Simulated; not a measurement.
## SrPb2N2: convergence and level of theory in optics

Settings are changed, step by step, from a base run on SrPb2N2.

Method: DFT, PBE, plane-wave PAW, default files, scalar-relativistic, independent-particle optical response without local fields.

### Step 1. The structure

The cell holds 5 atoms: 2 Pb, 1 Sr and 2 N. Its edges and angles: a = 3.582 Å, b = 3.582 Å, c = 35.415 Å, α = 90.0°, β = 90.0°, γ = 120.0°. It derives from SrPb2N2. One layer cut from layered SrPb2N2. Vacuum lies along c. The height across the vacuum is the one that the program set for its solve, not the one typed.

### Step 2. Relaxation

Spectra hang on bond lengths, so the cell is first brought to its minimum.

This step: DFT, PBE, plane-wave PAW, default files, scalar-relativistic, relaxation.

File input.yaml:

```yaml
crystal:
  lattice:
    - [3.58242795, 0.0, 0.0]
    - [-1.79121398, 3.10247361, 0.0]
    - [0.0, 0.0, 21.80736046]
  atoms:
    - { symbol: Pb, position: [0.0, 0.0, 0.36684862] }
    - { symbol: Pb, position: [0.33333333, 0.66666667, 0.63315138] }
    - { symbol: Sr, position: [0.66666667, 0.33333333, 0.5] }
    - { symbol: "N", position: [0.0, 0.0, 0.5749532] }
    - { symbol: "N", position: [0.33333333, 0.66666667, 0.4250468] }
  periodic: [true, true, false]
kpoints:
  mp_grid: { grid: [9, 9, 1] }
scf:
  occupations: { method: fermi_dirac, width: 0.05 }
hamiltonian:
  xc: pbe
  pseudopotentials: { kind: paw }
output:
  forces: true
  stress: true
relax:
  f_tol: 0.02
  max_steps: 50
  cell: {}
```

Command:

```sh
$ dft run input.yaml --threads 4 --pin off --max-ram 8192MiB --backend cpu --events-out ev --progress --plain --runs-dir out
```

Numbers of over 12 decimals in the logs are rounded to 6 here.

What it wrote:

```text
[...]
cell:  # Å, volume = 397.8908 Å³
    - [3.601842, 2.902395568903175e-9, 0]
    - [-1.800921, 3.119287, 0]
    - [0, 0, 35.414721]
  atoms:
    - { symbol: Pb, position: [6.661338153954794e-17, 1.702341981293801e-17, 0.225579] }
    - { symbol: Pb, position: [0.333333, 0.666667, 0.390193] }
    - { symbol: Sr, position: [0.666667, 0.333333, 0.307886] }
    - { symbol: N, position: [6.661338153954794e-17, 1.702341981293801e-17, 0.353842] }
    - { symbol: N, position: [0.333333, 0.666667, 0.261929] }
[key lines of the parts left out:]
SCF converged after 10 iterations
Free energy (F): -28125.500867 eV
Fermi energy:    -3.763270 eV
P = ½ c Tr σ = 0.0145 N/m
```

The job ended after 17 s (4 threads of Arm Neoverse V2, shared host; peak memory 0.76 GiB; 63 s of CPU time).

With the open boundary the program solves in a cell lengthened to 35.4 Å along the normal; volumes below are of that cell.

Step by step:

```tsv
step	energy less that of the first step (eV)	largest force component (eV/Å)	volume (Å³)
1	0.0000	0.2241	393.61
2	0.0182	0.4582	395.96
3	-0.0067	0.0123	397.59
4*	-0.0079	0.0122	397.59
5	-0.0079	0.0049	397.89
6*	-0.0080	0.0048	397.89
```

Relaxation steps marked * repeat the geometry before them on a plane-wave basis chosen anew for their cell, so energy and pressure can jump there. Relaxation step 2 was tried and not accepted.

The run keeps the 12 symmetry operations that it works with, so distortions that break them were not tested.

```tsv
cell as run	before	after	change
a (Å)	3.582	3.602	+0.5 %
b (Å)	3.582	3.602	+0.5 %
```

The atoms that moved most (Å, along periodic axes as changes of fractional coordinates times the final cell, across vacuum about the mean position):

```tsv
atom	dx	dy	dz	length
Pb2	0.000	0.000	0.011	0.011
Pb1	0.000	0.000	-0.011	0.011
N4	0.000	0.000	-0.007	0.007
N5	0.000	0.000	0.007	0.007
```

Final coordinates:

```
Pb Sr N
1.0
     3.60184    0.00000    0.00000
    -1.80092    3.11929    0.00000
     0.00000    0.00000   35.41472
Pb Sr N
2 1 2
Direct
  0.00000 0.00000 0.22558
  0.33333 0.66667 0.39019
  0.66667 0.33333 0.30789
  0.00000 0.00000 0.35384
  0.33333 0.66667 0.26193
```

The relaxation ends with a largest force component of 0.0048 eV/Å.

### Step 3. Spectrum

The spectrum is a sum over vertical transitions between filled and empty bands at the fixed density, so many empty bands are needed.

This step: DFT, PBE, plane-wave PAW, default files, scalar-relativistic, independent-particle optical response without local fields.

File input.yaml:

```yaml
crystal:
  lattice:
    - [3.6018423509, 2.9e-09, 0.0]
    - [-1.800921178, 3.1192869749, 0.0]
    - [0.0, 0.0, 20.83]
  atoms:
    - { symbol: Pb, position: [0.0, 0.0, 0.3600634226] }
    - { symbol: Pb, position: [0.3333333333, 0.6666666667, 0.6399365774] }
    - { symbol: Sr, position: [0.6666666667, 0.3333333333, 0.5] }
    - { symbol: "N", position: [0.0, 0.0, 0.5781350055] }
    - { symbol: "N", position: [0.3333333333, 0.6666666667, 0.4218649945] }
kpoints:
  mp_grid: { grid: [9, 9, 1] }
scf:
  occupations: { method: fixed }
hamiltonian:
  xc: pbe
  pseudopotentials: { kind: paw }
output:
  optics:
    e_range: [0, 15]
    de: 0.05
    sigma: 0.15
    nscf_kmesh: { grid: [12, 12, 1] }
    bands: { spectra_wanted_up_to: 15 }
```

What it wrote:

```text
[...]
Crystal: 5 atoms, lattice volume = 234.029 Å³
Basis set: ecut = 420 eV, 4521 PW (Γ)
Bands: 29, of which v1, the nominal top of the filled ones, is band 24 counted from 1 (23 counted from 0)
[...]
k-points: 12 of 81
[...]
SCF 1 converged in 10 iterations: F = -28125.500961 eV  dr2 = 3.08e-12
[...]
SCF converged after 10 iterations
Free energy (F): -28125.500961 eV
[...]
Fermi energy:    1.624961 eV
[...]
(head of the table of spectra)
# eps_inf(xx yy zz) = 5.448167 5.448167 3.846517
# eps_inf_bands = all
# eps_inf_summed_bands(xx yy zz) = 5.385670 5.385670 3.783410
# eps_inf_completed(xx yy zz) = 5.448167 5.448167 3.846517
# k_sum = mesh_cells
# eps2_relative_error = 0.0012
# eps_inf_relative_error = 0.0038
# f_sum_n_eff(xx yy zz) = 32.512476 32.512476 32.449848 of n_electrons = 48.000000
# f_sum_n_eff_momentum_only(xx yy zz) = 27.218798 27.218798 27.202916
# n_bands = 85
# n_bands_set_by = photon_energy
# valid_up_to_ev = 21.311299
# evaluated_top_ev = 58.150000
# all_electron_strengths = true
# band_completion = completed
# lanczos_steps = 8
# wanted_up_to_ev = 15.000000
# change_inside_cells = 0.0009 (estimated)
```

Run time: 32 s. Hardware: 4 threads; peak memory 1.1 GiB.

Read-outs, printed or worked out from the files:

- static polarisability along x: 7.373 Å
- onset (0.5 % absorbance, or the direct gap if higher): 1.618 eV
- strongest absorbance peak: 3.313 eV
- peak absorbance: 25.68 %
- least direct gap on the mesh: 1.371 eV
- bands summed: 85
- spectra valid up to: 21.31 eV
- program's estimate of the k-sum error in Im epsilon: 0.12 %
- electrons in the f-sum: 32.51

Absorbance of the free sheet, E ∥ x or y against photon energy; read off at these points:

```tsv
photon energy (eV)	absorbance of the free sheet, E ∥ x or y (%)
1.250	5.9e-5
1.500	0.0584
1.750	1.69
2.000	3.21
2.250	4.59
2.500	8.06
2.750	9.95
3.000	18.2
3.250	25.6
3.300	25.7
3.500	24.0
3.750	18.6
4.000	19.0
4.250	21.3
4.500	22.6
4.600	23.1
4.750	20.7
5.000	16.5
5.250	16.6
5.500	13.8
5.750	13.7
6.000	15.1
6.250	17.8
6.350	19.0
6.500	17.6
6.750	13.2
7.000	11.1
7.250	9.50
7.500	8.19
7.750	6.31
8.000	6.50
8.250	7.10
8.500	5.22
8.750	5.26
9.000	7.10
9.250	10.4
9.500	11.2
9.750	9.09
10.000	5.90
10.250	4.97
10.500	5.55
10.750	7.17
10.800	7.26
11.000	6.68
11.250	5.79
11.500	5.77
11.750	5.06
12.000	5.53
12.250	5.15
12.500	4.78
12.750	5.35
13.000	6.80
13.250	5.91
13.500	5.32
13.750	4.39
14.000	4.34
14.250	4.57
14.500	3.89
14.750	4.10
15.000	4.28
```

### Step 4. Coarser mesh, 6×6×1

The spectrum is a sum over the zone, so the mesh is the first thing to converge.

Changes to input.yaml since step 3:

```diff
@@ -23,3 +23,3 @@
     sigma: 0.15
-    nscf_kmesh: { grid: [12, 12, 1] }
+    nscf_kmesh: { grid: [6, 6, 1] }
     bands: { spectra_wanted_up_to: 15 }
```

What it wrote:

```text
[...]
Crystal: 5 atoms, lattice volume = 234.029 Å³
Basis set: ecut = 420 eV, 4521 PW (Γ)
Bands: 29, of which v1, the nominal top of the filled ones, is band 24 counted from 1 (23 counted from 0)
[...]
k-points: 12 of 81
[...]
SCF 1 converged in 10 iterations: F = -28125.500961 eV  dr2 = 3.08e-12
[...]
SCF converged after 10 iterations
Free energy (F): -28125.500961 eV
[...]
Fermi energy:    1.624961 eV
[...]
(head of the table of spectra)
# eps_inf(xx yy zz) = 5.448403 5.448403 3.846950
# eps_inf_bands = all
# eps_inf_summed_bands(xx yy zz) = 5.386272 5.386272 3.783984
# eps_inf_completed(xx yy zz) = 5.448403 5.448403 3.846950
# k_sum = mesh_cells
# eps2_relative_error = 0.0013
# eps_inf_relative_error = 0.0040
# f_sum_n_eff(xx yy zz) = 32.556266 32.556266 32.491702 of n_electrons = 48.000000
# f_sum_n_eff_momentum_only(xx yy zz) = 27.227068 27.227068 27.217645
# n_bands = 85
# n_bands_set_by = photon_energy
# valid_up_to_ev = 21.329763
# evaluated_top_ev = 58.250000
# all_electron_strengths = true
# band_completion = completed
# lanczos_steps = 8
# wanted_up_to_ev = 15.000000
# change_inside_cells = 0.0021 (estimated)
```

Run time: 16 s. Hardware: 4 threads; peak memory 0.92 GiB.

Read-outs, printed or worked out from the files:

| Property | Result |
| --- | --- |
| static polarisability along x | 7.374 Å |
| strongest absorbance peak | 3.314 eV |
| spectra valid up to | 21.33 eV |
| program's estimate of the k-sum error in Im epsilon | 0.13 % |
| electrons in the f-sum | 32.56 |

The absorbance of the free sheet has structure finer than the step of the table below, so its rows give means over 0.5 eV, whole bins alone (the curve runs from 0 to 15 eV). Peaks (eV: height): base run 3.30: 25.7, 4.60: 23.1, 6.35: 19.0, 9.50: 11.2; coarser mesh, 6×6×1 3.30: 25.7, 4.60: 23.1, 6.35: 19.0, 9.50: 11.2.

The runs together. The absorbance of the free sheet by photon energy; means over each step:

```tsv
photon energy (eV)	base run (%)	coarser mesh, 6×6×1 (%)
1.0	0	0
1.5	0.337	0.337
2.0	3.16	3.16
2.5	7.64	7.63
3.0	18.1	18.1
3.5	23.2	23.2
4.0	19.3	19.3
4.5	21.9	21.9
5.0	17.4	17.4
5.5	14.4	14.4
6.0	15.3	15.3
6.5	16.8	16.9
7.0	11.2	11.2
7.5	8.03	8.04
8.0	6.63	6.63
8.5	5.59	5.59
9.0	7.50	7.50
9.5	10.7	10.7
10.0	6.29	6.29
10.5	5.77	5.77
11.0	6.64	6.65
11.5	5.59	5.59
12.0	5.35	5.35
12.5	4.92	4.92
13.0	6.24	6.24
13.5	5.26	5.26
14.0	4.41	4.42
14.5	4.08	4.08
```

The static polarisability stays at 7.37 Å, the least direct gap stays at 1.37 eV, the onset stays at 1.62 eV and the strongest peak stays at 3.31 eV, in 50 % of the base run's time.

### Step 5. Functional LDA

The cell stays as it is, so only the potential changes with the functional.

This step: DFT, LDA, plane-wave PAW, default files, scalar-relativistic, independent-particle optical response without local fields.

Changes to input.yaml since step 4:

```diff
@@ -16,3 +16,3 @@
 hamiltonian:
-  xc: pbe
+  xc: lda
   pseudopotentials: { kind: paw }
@@ -23,3 +23,3 @@
     sigma: 0.15
-    nscf_kmesh: { grid: [6, 6, 1] }
+    nscf_kmesh: { grid: [12, 12, 1] }
     bands: { spectra_wanted_up_to: 15 }
```

What it wrote:

```text
[...]
Crystal: 5 atoms, lattice volume = 234.029 Å³
Basis set: ecut = 420 eV, 4521 PW (Γ)
Bands: 29, of which v1, the nominal top of the filled ones, is band 24 counted from 1 (23 counted from 0)
[...]
k-points: 12 of 81
[...]
SCF 1 converged in 11 iterations: F = -27397.517924 eV  dr2 = 4.98e-12
[...]
SCF converged after 11 iterations
Free energy (F): -27397.517924 eV
[...]
Fermi energy:    1.303659 eV
[...]
(head of the table of spectra)
# eps_inf(xx yy zz) = 5.583919 5.583919 3.886582
# eps_inf_bands = all
# eps_inf_summed_bands(xx yy zz) = 5.520631 5.520631 3.822705
# eps_inf_completed(xx yy zz) = 5.583919 5.583919 3.886582
# k_sum = mesh_cells
# eps2_relative_error = 0.0012
# eps_inf_relative_error = 0.0038
# f_sum_n_eff(xx yy zz) = 32.407353 32.407353 32.351282 of n_electrons = 48.000000
# f_sum_n_eff_momentum_only(xx yy zz) = 27.242036 27.242036 27.209030
# n_bands = 84
# n_bands_set_by = photon_energy
# valid_up_to_ev = 21.314857
# evaluated_top_ev = 57.900000
# all_electron_strengths = true
# band_completion = completed
# lanczos_steps = 8
# wanted_up_to_ev = 15.000000
# change_inside_cells = 0.0008 (estimated)
```

Wall time 32 s (4 threads); peak memory 1.1 GiB.

Numbers from this step:

```
static polarisability along x                         : 7.598 Å
onset (0.5 % absorbance, or the direct gap if higher) : 1.593 eV
strongest absorbance peak                             : 3.267 eV
peak absorbance                                       : 26.41 %
least direct gap on the mesh                          : 1.341 eV
bands summed                                          : 84
spectra valid up to                                   : 21.31 eV
program's estimate of the k-sum error in Im epsilon   : 0.12 %
electrons in the f-sum                                : 32.41
```

The absorbance of the free sheet has structure finer than the step of the table below, so its rows give means over 0.5 eV, whole bins alone (the curve runs from 0 to 15 eV). Peaks (eV: height): base run 3.30: 25.7, 4.60: 23.1, 6.35: 19.0, 9.50: 11.2; functional LDA 3.25: 26.4, 4.55: 23.3, 6.35: 19.8, 9.55: 11.5.

The runs together. The absorbance of the free sheet by photon energy; means over each step:

```tsv
photon energy (eV)	base run (%)	functional LDA (%)
1.0	0	0
1.5	0.337	0.436
2.0	3.16	3.41
2.5	7.64	8.20
3.0	18.1	19.4
3.5	23.2	23.0
4.0	19.3	19.9
4.5	21.9	21.8
5.0	17.4	17.1
5.5	14.4	14.2
6.0	15.3	15.9
6.5	16.8	16.6
7.0	11.2	10.6
7.5	8.03	7.54
8.0	6.63	6.46
8.5	5.59	5.51
9.0	7.50	7.22
9.5	10.7	10.9
10.0	6.29	6.42
10.5	5.77	5.48
11.0	6.64	6.63
11.5	5.59	5.72
12.0	5.35	5.21
12.5	4.92	5.14
13.0	6.24	6.26
13.5	5.26	5.23
14.0	4.41	4.49
14.5	4.08	4.10
```

The static polarisability goes from 7.37 to 7.60 Å, the least direct gap goes from 1.37 to 1.34 eV, the onset goes from 1.62 to 1.59 eV and the strongest peak goes from 3.31 to 3.27 eV, at about the same cost.

### Step 6. Another setting tried

In this try the input is made faulty on purpose, to show what that does.

This step: DFT, PBE, plane-wave PAW, default files, scalar-relativistic, independent-particle optical response without local fields.

Changes to input.yaml since step 5:

```diff
@@ -15,4 +15,6 @@
   occupations: { method: fixed }
+  n_extra_bands: 1
+  max_iter: 60
 hamiltonian:
-  xc: lda
+  xc: pbe
   pseudopotentials: { kind: paw }
@@ -24,2 +26,2 @@
     nscf_kmesh: { grid: [12, 12, 1] }
-    bands: { spectra_wanted_up_to: 15 }
+    bands: scf
```

What it wrote:

```text
[...]
Crystal: 5 atoms, lattice volume = 234.029 Å³
Basis set: ecut = 420 eV, 4521 PW (Γ)
Bands: 25, of which v1, the nominal top of the filled ones, is band 24 counted from 1 (23 counted from 0)
Symmetry: 12 space group operations
[...]
k-points: 12 of 81
[...]
SCF iter   1: F=—  HF=-28125.510287 eV  |F-HF|=—  |Δ(HF+E_count)|=         —  Δρ=2.36e-3  dr2=8.97e-2  ethr=1.77e-3  ⟨swp⟩=5.7  Hψ=1414  notcnv=0
[...]
SCF iter  10: F=-28125.500961 eV  HF=-28125.500961 eV  |F-HF|=2.55e-11  |Δ(HF+E_count)|=    0.00e0  Δρ=6.27e-8  dr2=9.46e-12  ethr=1.00e-12  ⟨swp⟩=4.8  Hψ=1226  notcnv=0
SCF 1 converged in 10 iterations: F = -28125.500961 eV  dr2 = 9.46e-12
[...]
NSCF: frozen V_eff on 19 k-points
[...]
SCF converged after 10 iterations
Free energy (F): -28125.500961 eV
[...]
Internal energy: -28125.500961 eV  (E = F + TS)
E sigma→0 (E₀):  -28125.500961 eV
Fermi energy:    1.624961 eV
[...]
--- Band table (eV; the first three rows and the last of 12) ---
  k-point 0: bands = [... 20 lower, 0.7526, 1.2760, 1.2760, 1.6158, 2.9865]
  k-point 1: bands = [... 20 lower, 0.6987, 0.9016, 1.1494, 1.6250, 3.5947]
  k-point 2: bands = [... 20 lower, 0.5173, 0.8849, 0.9583, 1.3815, 4.2161]
  k-point 11: bands = [... 20 lower, -0.1866, -0.1866, 0.7897, 0.7897, 4.2337]
```

Elapsed: 14 s, on 4 threads; peak memory 0.8 GiB; 53 s of CPU time.

The run finished. A setting was moved off its sound value on purpose, so it serves as a test and not as the result.

The fault put into the input: too few empty bands for the window (output.optics.bands = "scf" and scf.n_extra_bands = 1).

The base run's input doesn't have this fault.

### Step 7. Open boundary along the normal

A sheet's results per area should not hang on the cell's height; this step tests that.

Changes to input.yaml since step 6:

```diff
@@ -11,2 +11,3 @@
     - { symbol: "N", position: [0.3333333333, 0.6666666667, 0.4218649945] }
+  periodic: [true, true, false]
 kpoints:
@@ -15,4 +16,2 @@
   occupations: { method: fixed }
-  n_extra_bands: 1
-  max_iter: 60
 hamiltonian:
@@ -26,2 +25,2 @@
     nscf_kmesh: { grid: [12, 12, 1] }
-    bands: scf
+    bands: { spectra_wanted_up_to: 15 }
```

What it wrote:

```text
[...]
Crystal: 5 atoms, lattice volume = 398.394 Å³
Basis set: ecut = 420 eV, 7679 PW (Γ)
Bands: 29, of which v1, the nominal top of the filled ones, is band 24 counted from 1 (23 counted from 0)
[...]
k-points: 12 of 81
[...]
SCF 1 converged in 11 iterations: F = -28125.500908 eV  dr2 = 2.03e-12
[...]
SCF converged after 11 iterations
Free energy (F): -28125.500908 eV
[...]
Fermi energy:    -4.493491 eV
[...]
(head of the table of spectra)
# eps_inf(xx yy zz) = 3.612982 3.612982 2.672017
# eps_inf_bands = all
# eps_inf_summed_bands(xx yy zz) = 3.578758 3.578758 2.637554
# eps_inf_completed(xx yy zz) = 3.612982 3.612982 2.672017
# k_sum = mesh_cells
# eps2_relative_error = 0.0012
# eps_inf_relative_error = 0.0041
# f_sum_n_eff(xx yy zz) = 33.441148 33.441148 33.376457 of n_electrons = 48.000000
# f_sum_n_eff_momentum_only(xx yy zz) = 27.667131 27.667131 27.682573
# n_bands = 108
# n_bands_set_by = photon_energy
# valid_up_to_ev = 22.201623
# evaluated_top_ev = 58.850000
# all_electron_strengths = true
# band_completion = completed
# lanczos_steps = 6
# wanted_up_to_ev = 15.000000
# change_inside_cells = 0.0005 (estimated)
```

Wall time 69 s (4 threads); peak memory 1.6 GiB; 4.3 min of CPU time.

Numbers from this step:

| Property | Result |
| --- | --- |
| static polarisability along x | 7.373 Å |
| onset (0.5 % absorbance, or the direct gap if higher) | 1.618 eV |
| strongest absorbance peak | 3.313 eV |
| peak absorbance | 25.68 % |
| least direct gap on the mesh | 1.371 eV |
| bands summed | 108 |
| spectra valid up to | 22.20 eV |
| electrons in the f-sum | 33.44 |

The absorbance of the free sheet has structure finer than the step of the table below, so its rows give means over 0.5 eV, whole bins alone (the curve runs from 0 to 15 eV). Peaks (eV: height): base run 3.30: 25.7, 4.60: 23.1, 6.35: 19.0, 9.50: 11.2; open boundary along the normal 3.30: 25.7, 4.60: 23.0, 6.35: 18.4, 9.55: 11.4.

The runs together. Absorbance of the free sheet against photon energy; means over each step:

```tsv
photon energy (eV)	base run (%)	open boundary along the normal (%)
1.0	0	0
1.5	0.337	0.336
2.0	3.16	3.16
2.5	7.64	7.64
3.0	18.1	18.1
3.5	23.2	23.2
4.0	19.3	19.3
4.5	21.9	21.9
5.0	17.4	17.5
5.5	14.4	14.5
6.0	15.3	15.1
6.5	16.8	17.0
7.0	11.2	11.2
7.5	8.03	8.01
8.0	6.63	6.64
8.5	5.59	5.58
9.0	7.50	7.40
9.5	10.7	10.6
10.0	6.29	6.64
10.5	5.77	5.68
11.0	6.64	6.56
11.5	5.59	5.55
12.0	5.35	5.22
12.5	4.92	5.13
13.0	6.24	6.29
13.5	5.26	5.17
14.0	4.41	4.20
14.5	4.08	4.35
```

The static polarisability stays at 7.37 Å, the least direct gap stays at 1.37 eV, the onset stays at 1.62 eV and the strongest peak stays at 3.31 eV, at 2.2 times the base run's time.

(Part 1 of 2 ends here.)

[Logs are printed without paths, hosts, clocks, repeated set-up lines and the standing remarks that a program may print on its own settings, such as how far it seeks lower states.]

[Hosts, paths, dates, database ids (printed as entryN), source tags and the programs' standing remarks are cut or masked in the printed files.]
